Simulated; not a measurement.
# LiH (Fm-3m): phonons and vibrational spectra

Aim: the vibrations of LiH (Fm-3m), their spectra, and whether the structure is stable.

Main program and level: unnamed code; DFT PBE, scalar-relativistic, plane waves, PAW.

The database entry behind the starting cell differs from later determinations by our own check (the deuteride, about 0.2 % short), so it need not match the best structure at ambient conditions.

### 1. Starting point

Symmetry: Fm-3m, No. 225, cubic system. Conventional cell: a = 4.074 Å, b = 4.074 Å, c = 4.074 Å, α = 90.00°, β = 90.00°, γ = 90.00°. Nearest to Li lie 6 H at 2.04 Å. Nearest to H lie 6 Li at 2.04 Å. Farther neighbours are not listed.

Structure file:

```cif
data_structure
_symmetry_space_group_name_H-M 'Fm-3m'
_symmetry_Int_Tables_number 225
_cell_length_a 4.0735
_cell_length_b 4.0735
_cell_length_c 4.0735
_cell_angle_alpha 90.000
_cell_angle_beta 90.000
_cell_angle_gamma 90.000
_cell_volume 67.59
loop_
_atom_site_label
_atom_site_type_symbol
_atom_site_symmetry_multiplicity
_atom_site_Wyckoff_symbol
_atom_site_fract_x
_atom_site_fract_y
_atom_site_fract_z
_atom_site_occupancy
Li1 Li 4 a 0.00000 0.00000 0.00000 1
H1 H 4 b 0.50000 0.00000 0.00000 1
```

### 2. Relaxation

Harmonic phonons are second derivatives at a point where the forces vanish, and they are wanted at zero stress, so atoms and cell are relaxed first.

input.yaml reads:

```yaml
crystal:
  lattice:
    - [0.0, 2.03675, 2.03675]
    - [2.03675, 0.0, 2.03675]
    - [2.03675, 2.03675, 0.0]
  atoms:
    - { symbol: Li, position: [0.0, 0.0, 0.0] }
    - { symbol: H, position: [0.5, 0.5, 0.5] }
kpoints:
  mp_grid: { grid: [10, 10, 10] }
hamiltonian:
  xc: pbe
scf:
  occupations: { method: gaussian, width: 0.02 }
output:
  forces: true
  stress: true
  eigenvalues: true
relax:
  adjacent_minimum: "off"
  f_tol: 0.005
  max_steps: 80
  cell: { stress_tol: 0.05 }
```

Run with:

```console
$ dft run input.yaml --threads 4 --pin off --max-ram 7168MiB --backend cpu --events-out ev --progress --plain --runs-dir out
```

Numbers of over 12 decimals in the logs are rounded to 6 here.

What it wrote:

```text
Engine: dft, aarch64-unknown-linux-gnu
Pseudopotentials: kind: paw
Pseudopotential: Li, paw, valence charge 3, recommended cutoff 420 eV (normal), Li.paw
Pseudopotential: H, paw, valence charge 1, recommended cutoff 420 eV (normal), H.paw
Functional definition: PBE
  parameter kappa = 0.804
  parameter beta = 0.066725
  exchange = pbe_x(kappa = kappa, mu = beta*pi^2/3)
  correlation = pbe_c(beta = beta)
Crystal: 2 atoms, lattice volume = 16.898 Å³
Basis set: ecut = 420 eV, 331 PW (Γ), exchange–correlation on 40×40×40 points (8 copies of the dense FFT grid, shifted against one another)
Bands: 6, of which v1, the nominal top of the filled ones, is band 2 counted from 1 (1 counted from 0)
Symmetry: 48 space group operations
Space group: Fm-3m (ITA 225), of the structure as read, at distance tolerance 2.6e-5 Å
k-points: 47 of 1000
Non-local potential: Li, projectors of the file, l = 0: 3, l = 1: 2, l = 2: 1
Non-local potential: H, projectors of the file, l = 0: 2, l = 1: 1
PAW form: soft (Blöchl's): semilocal exchange-correlation on the pseudo side does not see the compensation charge
PAW one-centre angular grid: Li, 110 points (default); XC on 64 Gauss nodes
PAW one-centre angular grid: H, 110 points (default); XC on 64 Gauss nodes
Initial density: superposition of atomic densities (neutral atoms: chi_scale 0, normalization atom), corrected by the library's trained network
Initial wavefunctions: pseudopotential atomic-orbital guess
Functional: x = pbe(κ = 0.804, μ = 0.219515), c = pbe(β = 0.066725)
SCF iter   1: F=—  HF=-221.387368 eV  |F-HF|=—  |Δ(HF+E_count)|=         —  Δρ=9.15e-4  dr2=6.97e-5  ethr=1.77e-3  ⟨swp⟩=5.3  Hψ=2311  notcnv=0
preconditioner: auto → none  [insulator: Δε(μ)=3.006 eV  Ē_g=13.716 eV  σ=0.020 eV  W_gap=1.00  n_scr=0 (ndim 8)  ℏωp=12.8 eV  f_vac=0.000  D(μ)=0.00/eV (n_scr^D=0)  ε∞_Penn≈1.9]
SCF iter   2: F=—  HF=-221.387391 eV  |F-HF|=—  |Δ(HF+E_count)|=   2.32e-5  Δρ=3.91e-4  dr2=1.13e-5  ethr=1.74e-6  ⟨swp⟩=1.8  Hψ=695  notcnv=0
SCF iter   3: F=—  HF=-221.387408 eV  |F-HF|=—  |Δ(HF+E_count)|=   1.66e-5  Δρ=5.67e-5  dr2=3.81e-7  ethr=2.83e-7  ⟨swp⟩=2.0  Hψ=329  notcnv=0
iter 4 did not close the SCF: its close was put off for the readings that it lacked (scf_convergence_deferred on its scf_iter line)
SCF iter   4: F=-221.387409 eV  HF=-221.387409 eV  |F-HF|=7.28e-9  |Δ(HF+E_count)|=   7.35e-7  Δρ=9.92e-6  dr2=1.17e-8  ethr=9.52e-9  ⟨swp⟩=2.0  Hψ=329  notcnv=0
iter 5 did not close the SCF: its close was put off for the readings that it lacked (scf_convergence_deferred on its scf_iter line)
SCF iter   5: F=-221.387409 eV  HF=-221.387409 eV  |F-HF|=2.40e-11  |Δ(HF+E_count)|=   4.30e-9  Δρ=1.54e-6  dr2=2.05e-10  ethr=2.93e-10  ⟨swp⟩=1.8  Hψ=345  notcnv=0
SCF iter   6: F=-221.387409 eV  HF=-221.387409 eV  |F-HF|=5.12e-13  |Δ(HF+E_count)|=  5.19e-11  Δρ=1.28e-7  dr2=2.83e-12  ethr=5.12e-12  ⟨swp⟩=1.0  Hψ=771  notcnv=0
SCF 1 converged in 6 iterations: F = -221.387409 eV  dr2 = 2.83e-12
  greatest PAW one-centre occupation: 1.000 electrons in one spin orbital (limit 2), on the Li atom at site 0 (counted from 0), in its partial waves of l = 0
relax step   1: F+E_penalty+E_count = -221.38740872 eV  Δ(F+E_penalty+E_count) = +0.000e0 eV  max|allowed force component| = 1.989e-30 eV/Å  Δτ_max = 0.0000 Å  P = -1.653 GPa  Ω = 16.898 Å³  (6 SCF iters, dr2 threshold 1.00e-7 eV, accepted)
Crystal: 2 atoms, lattice volume = 16.281 Å³
Initial density: handed on by an earlier stage of this run
Initial wavefunctions: those handed on with the density
iter 1 solved again at ethr=2.04e-5 eV; its pass at ethr=3.10e-3 eV (dr2=8.15e-4 eV) is discarded
SCF iter   1: F=—  HF=-221.392223 eV  |F-HF|=—  |Δ(HF+E_count)|=         —  Δρ=2.33e-3  dr2=8.14e-4  ethr=2.04e-5  ⟨swp⟩=1.0  Hψ=2807  notcnv=0
preconditioner: auto → none  [insulator: Δε(μ)=3.019 eV  Ē_g=14.052 eV  σ=0.020 eV  W_gap=1.00  n_scr=0 (ndim 8)  ℏωp=13.0 eV  f_vac=0.000  D(μ)=0.00/eV (n_scr^D=0)  ε∞_Penn≈1.9]
SCF iter   2: F=—  HF=-221.391930 eV  |F-HF|=—  |Δ(HF+E_count)|=   2.93e-4  Δρ=7.38e-4  dr2=9.00e-5  ethr=2.03e-5  ⟨swp⟩=1.4  Hψ=300  notcnv=0
SCF iter   3: F=—  HF=-221.391878 eV  |F-HF|=—  |Δ(HF+E_count)|=   5.26e-5  Δρ=6.87e-5  dr2=2.92e-7  ethr=2.25e-6  ⟨swp⟩=1.8  Hψ=318  notcnv=0
SCF iter   4: F=-221.391878 eV  HF=-221.391878 eV  |F-HF|=2.77e-10  |Δ(HF+E_count)|=   1.72e-7  Δρ=3.40e-6  dr2=1.77e-9  ethr=5.00e-9  ⟨swp⟩=4.2  Hψ=1373  notcnv=0
SCF 2 converged in 4 iterations: F = -221.391878 eV  dr2 = 1.77e-9
relax step   2: F+E_penalty+E_count = -221.39187769 eV  Δ(F+E_penalty+E_count) = -4.469e-3 eV  max|allowed force component| = 1.623e-31 eV/Å  Δτ_max = 0.0000 Å  P = -0.419 GPa  Ω = 16.281 Å³  energy of the carried Pulay correction = +4.152e-4 eV  (4 SCF iters, dr2 threshold 2.00e-7 eV, accepted)
Crystal: 2 atoms, lattice volume = 16.082 Å³
iter 1 solved again at ethr=2.37e-6 eV; its pass at ethr=3.10e-3 eV (dr2=9.48e-5 eV) is discarded
SCF iter   1: F=—  HF=-221.392312 eV  |F-HF|=—  |Δ(HF+E_count)|=         —  Δρ=8.00e-4  dr2=9.49e-5  ethr=2.37e-6  ⟨swp⟩=1.0  Hψ=2726  notcnv=0
preconditioner: auto → none  [insulator: Δε(μ)=2.993 eV  Ē_g=14.149 eV  σ=0.020 eV  W_gap=1.00  n_scr=0 (ndim 8)  ℏωp=13.1 eV  f_vac=0.000  D(μ)=0.00/eV (n_scr^D=0)  ε∞_Penn≈1.9]
SCF iter   2: F=—  HF=-221.392269 eV  |F-HF|=—  |Δ(HF+E_count)|=   4.38e-5  Δρ=2.54e-4  dr2=1.05e-5  ethr=2.37e-6  ⟨swp⟩=1.0  Hψ=284  notcnv=0
SCF iter   3: F=-221.392264 eV  HF=-221.392264 eV  |F-HF|=2.51e-8  |Δ(HF+E_count)|=   4.76e-6  Δρ=2.39e-5  dr2=3.57e-8  ethr=5.00e-9  ⟨swp⟩=2.4  Hψ=958  notcnv=0
SCF 3 converged in 3 iterations: F = -221.392264 eV  dr2 = 3.57e-8
relax step   3: F+E_penalty+E_count = -221.39226383 eV  Δ(F+E_penalty+E_count) = -3.861e-4 eV  max|allowed force component| = 2.743e-31 eV/Å  Δτ_max = 0.0000 Å  P = +0.023 GPa  Ω = 16.082 Å³  energy of the carried Pulay correction = +5.529e-4 eV  (3 SCF iters, dr2 threshold 2.00e-7 eV, accepted)
Initial wavefunctions: pseudopotential atomic-orbital guess (no wavefunctions were taken with the density)
iter 1 solved again at ethr=8.88e-9 eV; its pass at ethr=3.10e-3 eV (dr2=3.55e-7 eV) is discarded
SCF iter   1: F=—  HF=-221.391741 eV  |F-HF|=—  |Δ(HF+E_count)|=         —  Δρ=1.36e-4  dr2=3.36e-7  ethr=8.88e-9  ⟨swp⟩=2.4  Hψ=3089  notcnv=0
preconditioner: auto → none  [insulator: Δε(μ)=2.984 eV  Ē_g=14.144 eV  σ=0.020 eV  W_gap=1.00  n_scr=0 (ndim 8)  ℏωp=13.1 eV  f_vac=0.000  D(μ)=0.00/eV (n_scr^D=0)  ε∞_Penn≈1.9]
SCF iter   2: F=—  HF=-221.391732 eV  |F-HF|=—  |Δ(HF+E_count)|=   8.56e-6  Δρ=6.86e-5  dr2=8.19e-8  ethr=8.39e-9  ⟨swp⟩=2.0  Hψ=329  notcnv=0
SCF iter   3: F=—  HF=-221.391733 eV  |F-HF|=—  |Δ(HF+E_count)|=   6.25e-7  Δρ=2.58e-6  dr2=3.52e-10  ethr=2.05e-9  ⟨swp⟩=2.0  Hψ=329  notcnv=0
SCF iter   4: F=-221.391733 eV  HF=-221.391733 eV  |F-HF|=6.25e-13  |Δ(HF+E_count)|=   1.20e-9  Δρ=2.52e-7  dr2=6.24e-12  ethr=1.00e-12  ⟨swp⟩=4.8  Hψ=744  notcnv=0
SCF 4 converged in 4 iterations: F = -221.391733 eV  dr2 = 6.24e-12
relax step   4: F+E_penalty+E_count = -221.39173308 eV  Δ(F+E_penalty+E_count) = +5.308e-4 eV  max|allowed force component| = 2.475e-31 eV/Å  Δτ_max = 0.0000 Å  P = +0.007 GPa  Ω = 16.082 Å³  stress off target by 6.81e-3 GPa  SCF on the basis re-selected at this cell (its energy is not comparable with the rows above)  (4 SCF iters)
basis re-selected at this cell: Δ(F+E_penalty+E_count) = +5.308e-4 eV, ΔP = -0.016 GPa vs the last step (what re-selecting the basis moved, of the pressure what is left beyond the Pulay correction that the steps carried, after the strain that the cell walked since its last selection, with what the two solves' SCF thresholds leave and, on support functions, any second-order correction that the steps lacked; it is no m [...]
SCF converged after 4 iterations
Free energy (F): -221.391733 eV
Harris-Foulkes:  -221.391733 eV  (|F-HF|=6.25e-13)
Internal energy: -221.391733 eV  (E = F + TS)
E sigma→0 (E₀):  -221.391733 eV
Fermi energy:    2.235060 eV
--- Per-component energies (eV) ---
  E_band       = -90.158412
  E_kinetic    = 36.001137
  E_local      = -124.553606  (includes V_loc(G=0)·N_el)
  E_nonlocal   = -31.729306
  E_hartree    = 34.807207
  E_xc         = -20.230643
  E_vxc        = -26.118225  (∫ρ·V_xc dr)
  E_paw        = -21.551013  (= ΣΔE_a)
  E_vpaw       = -13.371655  (= ΣTr[D̂ρ^β])
  E_aug_tail   = -0.001166  (compensation charges beyond the density's cutoff)
  E_ewald      = -94.134344
  E_smearing   = -0.000000  (= −TS)
  E_closure    = 0.000000  (closes the sum)
  Σ components = -221.391733   (vs F -221.391733, Δ=0.00e0)
--- Forces (eV/Å), atoms counted from 1 ---
  atom   1  Li    -0.00000000     0.00000000     0.00000000
  atom   2  H      0.00000000    -0.00000000     0.00000000
  max |Σ_I F_I| component: 4.91e-31 eV/Å
--- Stress (GPa, compression-positive) ---
        0.006814       0.000000       0.000000
        0.000000       0.006814       0.000000
        0.000000       0.000000       0.006814
  P = ⅓ Tr σ = 0.0068 GPa (0.068 kbar)
--- Band table (eV; the first three rows and the last of 47) ---
  k-point 0: bands = ["-43.5245", "-4.7028", "16.8487", "18.6377", "18.6377", "18.6377"]
  k-point 1: bands = ["-43.5200", "-4.5256", "15.3706", "17.6494", "18.2498", "18.2498"]
  k-point 2: bands = ["-43.5084", "-4.0073", "12.1106", "16.3811", "17.6238", "17.6238"]
  k-point 46: bands = ["-43.4635", "0.5344", "5.1950", "7.0118", "12.4414", "18.3478"]
--- Relaxed structure (3 steps of the walk, 3 accepted, 1 SCFs on fresh bases) ---
  F+E_penalty+E_count = -221.39173308 eV   max|allowed force component| = 2.475e-31 eV/Å   (the final SCF, on the basis selected at the relaxed cell)
  cell:  # Å, volume = 16.0817 Å³
    - [0, 2.003399, 2.003399]
    - [2.003399, 0, 2.003399]
    - [2.003399, 2.003399, 0]
  atoms:
    - { symbol: Li, position: [0, 0, 0] }
    - { symbol: H, position: [0.5, 0.5, 0.5] }
```

The job ended after 2.1 s (4 threads of Arm Neoverse N1, shared host; peak memory 0.26 GiB; 3.5 s of CPU time).

The steps of the relaxation:

| step | energy less that of the first step (eV) | largest force component (eV/Å) | pressure (GPa) | volume (Å³) |
| --- | --- | --- | --- | --- |
| 1 | 0.0000 | 0.0000 | -1.65 | 16.90 |
| 2 | -0.0045 | 0.0000 | -0.42 | 16.28 |
| 3 | -0.0049 | 0.0000 | 0.02 | 16.08 |
| 4* | -0.0043 | 0.0000 | 0.01 | 16.08 |

Relaxation steps marked * repeat the geometry before them on a plane-wave basis chosen anew for their cell, so energy and pressure can jump there.

Forces are held to the 48 operations that the run works with; a distortion that breaks them can't arise in this run.

| conventional cell, symmetrised | before | after | change |
| --- | --- | --- | --- |
| a (Å) | 4.074 | 4.007 | -1.6 % |
| b (Å) | 4.074 | 4.007 | -1.6 % |
| c (Å) | 4.074 | 4.007 | -1.6 % |
| volume (Å³/atom) | 8.45 | 8.04 | -4.8 % |

The relaxed structure:

```xyz
2
Lattice="0.0000 2.0034 2.0034 2.0034 0.0000 2.0034 2.0034 2.0034 0.0000" Properties=species:S:1:pos:R:3 pbc="T T T"
Li    0.0000    0.0000    0.0000
H     2.0034    2.0034    2.0034
```

This step gave:

```yaml
pressure: 0.006814 GPa
gap_on_the_k_mesh: 2.984 eV
volume_per_atom: 8.041 Å³
direct_gap_on_mesh: 2.984 eV
```

In this step the volume went from 8.45 to 8.04 Å³/atom.

### 3. Relaxing to small forces for the phonons

Phonons need a cell at rest on their own settings, so the relaxation is repeated with tight tolerances on forces and stress, using the mesh and the filling of the phonon run that follows.

input.yaml, the sections that differ from step 2:

```yaml
crystal:
  lattice:
    - [0.0, 2.0033987019, 2.0033987019]
    - [2.0033987019, 0.0, 2.0033987019]
    - [2.0033987019, 2.0033987019, 0.0]
  atoms:
    - { symbol: Li, position: [0.0, 0.0, 0.0] }
    - { symbol: H, position: [0.5, 0.5, 0.5] }
scf:
  occupations: { method: fixed }
relax:
  adjacent_minimum: "off"
  f_tol: 0.001
  max_steps: 60
  cell: { stress_tol: 0.01 }
# kpoints, hamiltonian, output: as in step 2
```

What it wrote:

```text
[...]
Crystal: 2 atoms, lattice volume = 16.082 Å³
Basis set: ecut = 420 eV, 331 PW (Γ), exchange–correlation on 40×40×40 points (8 copies of the dense FFT grid, shifted against one another)
Bands: 6, of which v1, the nominal top of the filled ones, is band 2 counted from 1 (1 counted from 0)
Symmetry: 48 space group operations
[...]
k-points: 47 of 1000
[...]
P = ⅓ Tr σ = 0.0068 GPa (0.068 kbar)
--- Band table (eV; the first three rows and the last of 47) ---
[...]
--- Relaxed structure (1 steps of the walk, 1 accepted, 1 SCFs on fresh bases) ---
[...]
cell:  # Å, volume = 16.0817 Å³
    - [0.0, 2.0033987019, 2.0033987019]
    - [2.0033987019, 0.0, 2.0033987019]
    - [2.0033987019, 2.0033987019, 0.0]
  atoms:
    - { symbol: Li, position: [0.0, 0.0, 0.0] }
    - { symbol: H, position: [0.5, 0.5, 0.5] }
[key lines of the parts left out:]
SCF converged after 6 iterations
Free energy (F): -221.391733 eV
Fermi energy:    0.742903 eV
```

Elapsed: 1.2 s, on 4 threads; peak memory 0.25 GiB; 1.9 s of CPU time.

Little changed from the start: no atom moved by 0.005 Å and no cell edge by 0.1 %.

This step gave:

- pressure: 0.006810 GPa

The forces vanish by symmetry and the pressure is 0.007 GPa, within the tolerances set. The cell now holds 8.04 Å³/atom.

[end of part 1 of 2]

[Logs are printed without paths, hosts, clocks, repeated set-up lines and the standing remarks that a program may print on its own settings, such as how far it seeks lower states.]

[Hosts, paths, dates, database ids (printed as entryN), source tags and the programs' standing remarks are cut or masked in the printed files.]
